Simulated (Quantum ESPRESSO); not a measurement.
## Bands by layer and vacuum level of bilayer P

How far below the vacuum do the levels of bilayer P lie, and where along the normal do they sit?

Program: Quantum ESPRESSO 7.5. Level of theory: DFT, PBEsol, plane waves, ultrasoft GBRV pseudopotentials, scalar-relativistic. Results are calculated unless marked as measured.

### Step 1. Starting point

The cell holds 8 atoms: 8 P. Cell: a = 4.379 Å, b = 3.316 Å, c = 22.373 Å, α = 90.0°, β = 90.0°, γ = 90.0°. It derives from P. How the cell was made: sheets cut from a layered crystal; 2 sheets. Regions: L1, 2 atoms (2 P); L2, 2 atoms (2 P); L3, 2 atoms (2 P); rest, 2 atoms (2 P). Vacuum lies along c.

Structure file:

```cif
data_structure
_symmetry_space_group_name_H-M 'P 1'
_symmetry_Int_Tables_number 1
_cell_length_a 4.3793
_cell_length_b 3.3164
_cell_length_c 22.3728
_cell_angle_alpha 90.000
_cell_angle_beta 90.000
_cell_angle_gamma 90.000
_cell_volume 324.93
loop_
_atom_site_label
_atom_site_type_symbol
_atom_site_fract_x
_atom_site_fract_y
_atom_site_fract_z
_atom_site_occupancy
P1 P 0.41932 0.50000 0.66477 1
P2 P 0.08068 0.00000 0.66477 1
P3 P 0.91932 0.00000 0.56953 1
P4 P 0.58068 0.50000 0.56953 1
P5 P 0.41932 0.00000 0.43047 1
P6 P 0.08068 0.50000 0.43047 1
P7 P 0.91932 0.50000 0.33523 1
P8 P 0.58068 0.00000 0.33523 1
```

### Step 2. Relaxing the atoms

The cut or typed positions aren't at rest, and spectra shift with geometry, so the relaxation comes first. A dispersion term is on, which sets the spacing of the sheets.

relax.in reads:

```
&control
  calculation = 'relax'
  prefix = 'pes'
  outdir = './tmp'
  pseudo_dir = './pp'
  tprnfor = .true.
  nstep = 45
  forc_conv_thr = 0.00117
/
&system
  ibrav = 0
  nat = 8
  ntyp = 1
  ecutwfc = 40.0
  ecutrho = 200.0
  occupations = 'smearing'
  nbnd = 28
  smearing = 'fd'
  degauss = 0.00147
  vdw_corr = 'dft-d3'
  dftd3_version = 4
/
&electrons
  conv_thr = 4.8e-08
  mixing_beta = 0.3
  electron_maxstep = 120
  mixing_mode = 'local-TF'
/
&ions
/
ATOMIC_SPECIES
P 30.9738 p_pbesol_v1.5.uspp.F.UPF
CELL_PARAMETERS angstrom
 4.379300000 0.000000000 0.000000000
 0.000000000 3.316400000 0.000000000
 0.000000000 0.000000000 22.372768160
ATOMIC_POSITIONS crystal
P 0.419320000 0.500000000 0.664771031
P 0.080680000 0.000000000 0.664771031
P 0.919320000 0.000000000 0.569531669
P 0.580680000 0.500000000 0.569531669
P 0.419320000 0.000000000 0.430468331
P 0.080680000 0.500000000 0.430468331
P 0.919320000 0.500000000 0.335228969
P 0.580680000 0.000000000 0.335228969
K_POINTS automatic
6 6 1 0 0 0
```

On the command line:

```sh
$ OMP_NUM_THREADS=1 mpirun -n 4 pw.x -nk 4 -in relax.in > relax.out
```

The log of the run:

```text
Program PWSCF v.7.5 starts

     This program is part of the open-source Quantum ESPRESSO suite
     for quantum simulation of materials; please cite
         "P. Giannozzi et al., J. Phys.:Condens. Matter 21 395502 (2009);
         "P. Giannozzi et al., J. Phys.:Condens. Matter 29 465901 (2017);
         "P. Giannozzi et al., J. Chem. Phys. 152 154105 (2020);
          URL
     in publications or presentations arising from this work. More details at

     Parallel version (MPI & OpenMP), running on       4 processor cores
     Number of MPI processes:                 4
     Threads/MPI process:                     1

     MPI processes distributed on     1 nodes
     563640 MiB available memory on the printing compute node when the environment starts

     Current dimensions of program PWSCF are:
     Max number of different atomic species (ntypx) = 10
     Max number of k-points (npk) =  40000
     Max angular momentum in pseudopotentials (lmaxx) =  4
     Message from routine setup:
     using ibrav=0 with symmetry is DISCOURAGED, use correct ibrav instead

     K-points division:     npool     =       4
     Subspace diagonalization in iterative solution of the eigenvalue problem:
     a serial algorithm will be used

     G-vector sticks info
     --------------------
     sticks:   dense  smooth     PW     G-vecs:    dense   smooth      PW
     Sum         829     661    199               104675    75031   12427

     Using Slab Decomposition

     bravais-lattice index     =            0
     lattice parameter (alat)  =       8.2757  a.u.
     unit-cell volume          =    2192.7440 (a.u.)^3
     number of atoms/cell      =            8
     number of atomic types    =            1
     number of electrons       =        40.00
     number of Kohn-Sham states=           28
     kinetic-energy cutoff     =      40.0000  Ry
     charge density cutoff     =     200.0000  Ry
     scf convergence threshold =      4.8E-08
     mixing beta               =       0.3000
     number of iterations used =            8  local-TF  mixing
     energy convergence thresh.=      1.0E-04
     force convergence thresh. =      1.2E-03
     Exchange-correlation= SLA  PW   PSX  PSC
                           (   1   4  10   8   0   0   0)
     nstep                     =           45

     celldm(1)=   8.275678  celldm(2)=   0.000000  celldm(3)=   0.000000
     celldm(4)=   0.000000  celldm(5)=   0.000000  celldm(6)=   0.000000

     crystal axes: (cart. coord. in units of alat)
               a(1) = (   1.000000   0.000000   0.000000 )
               a(2) = (   0.000000   0.757290   0.000000 )
               a(3) = (   0.000000   0.000000   5.108754 )

     reciprocal axes: (cart. coord. in units 2 pi/alat)
               b(1) = (  1.000000  0.000000  0.000000 )
               b(2) = (  0.000000  1.320498  0.000000 )
               b(3) = (  0.000000  0.000000  0.195742 )

     PseudoPot. # 1 for P  read from file:
     ./pp/p_pbesol_v1.5.uspp.F.UPF
     Pseudo is Ultrasoft + core correction, Zval =  5.0
     Generated by new atomic code, or converted to UPF format
     Using radial grid of  903 points,  6 beta functions with:
                l(1) =   0
                l(2) =   0
                l(3) =   1
                l(4) =   1
                l(5) =   2
                l(6) =   2
     Q(r) pseudized with  8 coefficients,  rinner =    1.300   1.300   1.300
                                                       1.300   1.300

     atomic species   valence    mass     pseudopotential
     P                 5.00    30.97380     P ( 1.00)

      8 Sym. Ops., with inversion, found ( 6 have fractional translation)

   Cartesian axes

     site n.     atom                  positions (alat units)
         1        P      tau(   1) = (   0.4193200   0.3786450   3.3961519  )
         2        P      tau(   2) = (   0.0806800   0.0000000   3.3961519  )
         3        P      tau(   3) = (   0.9193200   0.0000000   2.9095974  )
         4        P      tau(   4) = (   0.5806800   0.3786450   2.9095974  )
         5        P      tau(   5) = (   0.4193200   0.0000000   2.1991570  )
         6        P      tau(   6) = (   0.0806800   0.3786450   2.1991570  )
         7        P      tau(   7) = (   0.9193200   0.3786450   1.7126025  )
         8        P      tau(   8) = (   0.5806800   0.0000000   1.7126025  )

     --------------------------------------------
     DFT-D3 Dispersion Correction (3-body terms):
     --------------------------------------------
       Reference C6 values for interpolation:

         atom   Coordination number   C6
         P          0.000           383.38
         P          0.995           361.25
         P          2.010           351.11
         P          2.986           303.38

       Values used:

         atom   Coordination number  R0_AB[au]  C6      C8
         P          3.870            3.309    303.38  16807.07
         P          3.870            3.309    303.38  16807.07
         P          4.028            3.309    303.38  16807.03
         P          4.028            3.309    303.38  16807.03
         P          4.028            3.309    303.38  16807.03
         P          4.028            3.309    303.38  16807.03
         P          3.870            3.309    303.38  16807.07
         P          3.870            3.309    303.38  16807.07

         Molecular C6 ( Ry / a.u.^6 ) =     19416.18

     number of k points=    16  Fermi-Dirac smearing, width (Ry)=  0.0015
                       cart. coord. in units 2pi/alat
        k(    1) = (   0.0000000   0.0000000   0.0000000), wk =   0.0555556
        k(    2) = (   0.0000000   0.2200830   0.0000000), wk =   0.1111111
        k(    3) = (   0.0000000   0.4401660   0.0000000), wk =   0.1111111
        k(    4) = (   0.0000000  -0.6602491   0.0000000), wk =   0.0555556
        k(    5) = (   0.1666667   0.0000000   0.0000000), wk =   0.1111111
        k(    6) = (   0.1666667   0.2200830   0.0000000), wk =   0.2222222
        k(    7) = (   0.1666667   0.4401660   0.0000000), wk =   0.2222222
        k(    8) = (   0.1666667  -0.6602491   0.0000000), wk =   0.1111111
        k(    9) = (   0.3333333   0.0000000   0.0000000), wk =   0.1111111
        k(   10) = (   0.3333333   0.2200830   0.0000000), wk =   0.2222222
        k(   11) = (   0.3333333   0.4401660   0.0000000), wk =   0.2222222
        k(   12) = (   0.3333333  -0.6602491   0.0000000), wk =   0.1111111
        k(   13) = (  -0.5000000   0.0000000   0.0000000), wk =   0.0555556
        k(   14) = (  -0.5000000   0.2200830   0.0000000), wk =   0.1111111
[...]
XML data file
     NEW-OLD atomic charge density approx. for the potential

[...]
per-process dynamical memory:   129.9 Mb

     Self-consistent Calculation

[...]
total energy              =    -123.94326560 Ry
[...]
total energy              =    -123.94326579 Ry
     estimated scf accuracy    <       0.00000007 Ry

     iteration #  7     ecut=    40.00 Ry     beta= 0.30
     Davidson diagonalization with overlap
     ethr =  1.77E-10,  avg # of iterations =  5.2

[...]
total cpu time spent up to now is      174.6 secs

     total energy              =    -123.94326586 Ry
     estimated scf accuracy    <       0.00000001 Ry

     iteration #  8     ecut=    40.00 Ry     beta= 0.30
     Davidson diagonalization with overlap
     ethr =  3.46E-11,  avg # of iterations =  4.6

[...]
total cpu time spent up to now is      176.7 secs

     total energy              =    -123.94326590 Ry
     estimated scf accuracy    <       0.00000004 Ry

     iteration #  9     ecut=    40.00 Ry     beta= 0.30
     Davidson diagonalization with overlap
     ethr =  3.46E-11,  avg # of iterations =  2.0

     negative rho (up, down):  3.321E-04 0.000E+00

     total cpu time spent up to now is      178.2 secs

     total energy              =    -123.94326591 Ry
     estimated scf accuracy    <       0.00000001 Ry

     iteration # 10     ecut=    40.00 Ry     beta= 0.30
     Davidson diagonalization with overlap
     ethr =  2.83E-11,  avg # of iterations =  2.2

     negative rho (up, down):  3.329E-04 0.000E+00

     total cpu time spent up to now is      179.3 secs

     End of self-consistent calculation

[...]
k = 0.0000 0.2201 0.0000 (  9397 PWs)   bands (ev):

[...]
k = 0.0000 0.4402 0.0000 (  9380 PWs)   bands (ev):

[...]
k = 0.0000-0.6602 0.0000 (  9356 PWs)   bands (ev):

[...]
k = 0.1667 0.0000 0.0000 (  9397 PWs)   bands (ev):

[...]
k = 0.1667 0.2201 0.0000 (  9388 PWs)   bands (ev):

[...]
k = 0.1667 0.4402 0.0000 (  9362 PWs)   bands (ev):

[...]
k = 0.1667-0.6602 0.0000 (  9360 PWs)   bands (ev):

[...]
k = 0.3333 0.0000 0.0000 (  9360 PWs)   bands (ev):

[...]
3.2094   3.5027   3.6351   4.0433

          k = 0.3333 0.2201 0.0000 (  9347 PWs)   bands (ev):

[...]
3.6953   4.2696   4.5322   4.5367

          k = 0.3333 0.4402 0.0000 (  9350 PWs)   bands (ev):

[...]
4.0338   4.2775   4.2978   4.6608

          k = 0.3333-0.6602 0.0000 (  9386 PWs)   bands (ev):

[...]
3.5179   3.5179   4.0517   4.0517

          k =-0.5000 0.0000 0.0000 (  9352 PWs)   bands (ev):

[...]
3.7253   3.7253   4.0658   4.0658

          k =-0.5000 0.2201 0.0000 (  9340 PWs)   bands (ev):

[...]
-4.1256  -4.1256  -3.9304  -3.9304  -2.9744  -2.9744  -1.7723  -1.7723
    -0.4941  -0.4941  -0.2165  -0.2165   3.1360   3.1360   3.3205   3.3205
     3.9239   3.9239   4.8859   4.8859

          k =-0.5000 0.4402 0.0000 (  9352 PWs)   bands (ev):

   -12.2156 -12.2156 -12.1105 -12.1105  -8.3816  -8.3816  -8.1578  -8.1578
    -5.6018  -5.6018  -5.1485  -5.1485  -3.1394  -3.1394  -2.5423  -2.5423
    -1.4860  -1.4860  -0.5484  -0.5484   3.1118   3.1118   4.0934   4.0934
     4.2468   4.2468   4.3253   4.3253

          k =-0.5000-0.6602 0.0000 (  9372 PWs)   bands (ev):

   -11.3558 -11.3558 -11.3558 -11.3558  -9.2409  -9.2409  -9.2409  -9.2409
    -4.7286  -4.7286  -4.7286  -4.7286  -4.1627  -4.1627  -4.1627  -4.1627
    -0.8223  -0.8223  -0.8223  -0.8223   3.1102   3.1102   3.1102   3.1102
     4.9746   4.9746   4.9746   4.9746

     the Fermi energy is     1.1999 ev

!    total energy              =    -123.94326593 Ry
     estimated scf accuracy    <          1.4E-09 Ry
     smearing contrib. (-TS)   =      -0.00006248 Ry
     internal energy E=F+TS    =    -123.94320345 Ry

     The total energy is F=E-TS. E is the sum of the following terms:
     one-electron contribution =    -865.01965546 Ry
     hartree contribution      =     442.70300666 Ry
     xc contribution           =     -46.92191442 Ry
     ewald contribution        =     345.42967382 Ry
     DFT-D3 Dispersion         =      -0.13431404 Ry

     convergence has been achieved in  10 iterations

     negative rho (up, down):  3.329E-04 0.000E+00

     Forces acting on atoms (cartesian axes, Ry/au):

     atom    1 type  1   force =     0.00579203    0.00000000    0.00361515
     atom    2 type  1   force =    -0.00579203    0.00000000    0.00361515
     atom    3 type  1   force =    -0.00652540    0.00000000   -0.00617030
     atom    4 type  1   force =     0.00652540    0.00000000   -0.00617030
     atom    5 type  1   force =    -0.00652540    0.00000000    0.00617030
     atom    6 type  1   force =     0.00652540   -0.00000000    0.00617030
     atom    7 type  1   force =     0.00579203    0.00000000   -0.00361515
     atom    8 type  1   force =    -0.00579203    0.00000000   -0.00361515

     Total force =     0.022563     Total SCF correction =     0.000093
     Energy error            =      6.4E-04 Ry
     Gradient error          =      6.5E-03 Ry/Bohr

     number of scf cycles    =  10
     number of bfgs steps    =   9

     energy             old  =    -123.9426215782 Ry
     energy             new  =    -123.9432659284 Ry

     CASE: energy            _new < energy            _old

     new trust radius        =       0.0840450443 bohr
     new conv_thr            =       0.0000000027 Ry

ATOMIC_POSITIONS (crystal)
P                0.4172037211        0.5000000000        0.6576860008
P                0.0827962789        0.0000000000        0.6576860008
P                0.9212777103        0.0000000000        0.5634099885
P                0.5787222897        0.5000000000        0.5634099885
P                0.4212777103       -0.0000000000        0.4365900115
P                0.0787222897        0.5000000000        0.4365900115
P                0.9172037211        0.5000000000        0.3423139992
P                0.5827962789       -0.0000000000        0.3423139992

     XML data file
     NEW-OLD atomic charge density approx. for the potential

     negative rho (up, down):  3.066E-04 0.000E+00

     total cpu time spent up to now is      179.9 secs

     per-process dynamical memory:   129.9 Mb

     Self-consistent Calculation

     iteration #  1     ecut=    40.00 Ry     beta= 0.30
     Davidson diagonalization with overlap
     ethr =  1.00E-06,  avg # of iterations = 12.4

     negative rho (up, down):  3.283E-04 0.000E+00

     total cpu time spent up to now is      183.7 secs

     total energy              =    -123.94384367 Ry
     estimated scf accuracy    <       0.00102933 Ry

     iteration #  2     ecut=    40.00 Ry     beta= 0.30
     Davidson diagonalization with overlap
     ethr =  2.57E-06,  avg # of iterations =  1.0

     negative rho (up, down):  4.467E-04 0.000E+00

     total cpu time spent up to now is      185.1 secs

     total energy              =    -123.94372378 Ry
     estimated scf accuracy    <       0.00060843 Ry

     iteration #  3     ecut=    40.00 Ry     beta= 0.30
     Davidson diagonalization with overlap
     ethr =  1.52E-06,  avg # of iterations =  1.1

     negative rho (up, down):  3.940E-04 0.000E+00

     total cpu time spent up to now is      186.4 secs

     total energy              =    -123.94376239 Ry
     estimated scf accuracy    <       0.00000361 Ry

     iteration #  4     ecut=    40.00 Ry     beta= 0.30
     Davidson diagonalization with overlap
     ethr =  9.01E-09,  avg # of iterations =  7.6

     negative rho (up, down):  3.878E-04 0.000E+00

     total cpu time spent up to n
```

It took 4.6 min on 4 MPI ranks of Intel Xeon 6975P-C (Granite Rapids), shared host.

Relaxation path:

```
step  energy less that of the first step (eV)  largest force (eV/Å)
   1                                   0.0000                0.1008
   2                                  -0.0010                0.0882
   3                                  -0.0021                0.0787
   4                                  -0.0037                0.0710
   5                                  -0.0059                0.0869
   6                                  -0.0091                0.1084
   7                                  -0.0136                0.1356
   8                                  -0.0197                0.1679
   9                                  -0.0276                0.2030
  10                                  -0.0363                0.2309
  11                                  -0.0433                0.2185
  12                                  -0.0478                0.1750
  13                                  -0.0516                0.1018
  14                                  -0.0526                0.0735
  15                                  -0.0537                0.0205
```

The atoms that moved most (Å):

| atom | dx | dy | dz | length |
| --- | --- | --- | --- | --- |
| P1 | -0.002 | 0.000 | -0.177 | 0.177 |
| P2 | 0.002 | 0.000 | -0.177 | 0.177 |
| P7 | -0.002 | 0.000 | 0.177 | 0.177 |
| P8 | 0.002 | 0.000 | 0.177 | 0.177 |
| P6 | -0.005 | 0.000 | 0.171 | 0.171 |
| P5 | 0.005 | 0.000 | 0.171 | 0.171 |
| P4 | -0.005 | 0.000 | -0.171 | 0.171 |
| P3 | 0.005 | 0.000 | -0.171 | 0.171 |

This step gave:

```
free energy  : -1686.3514 eV
Fermi energy : 1.157 eV
```

The relaxation ends 6.7 meV an atom lower, with a largest force of 0.021 eV/Å.

(Continued in part 2 of 5.)

[Logs are printed without paths, hosts, clocks, repeated set-up lines and the standing remarks that a program may print on its own settings, such as how far it seeks lower states.]

[Hosts, paths, dates, database ids (printed as entryN), source tags and the programs' standing remarks are cut or masked in the printed files.]

[Maps of the electrostatic potential energy from the unnamed code leave out the sawtooth potential of an applied field or a dipole correction, so their vacuum need not be flat; work functions include it.]
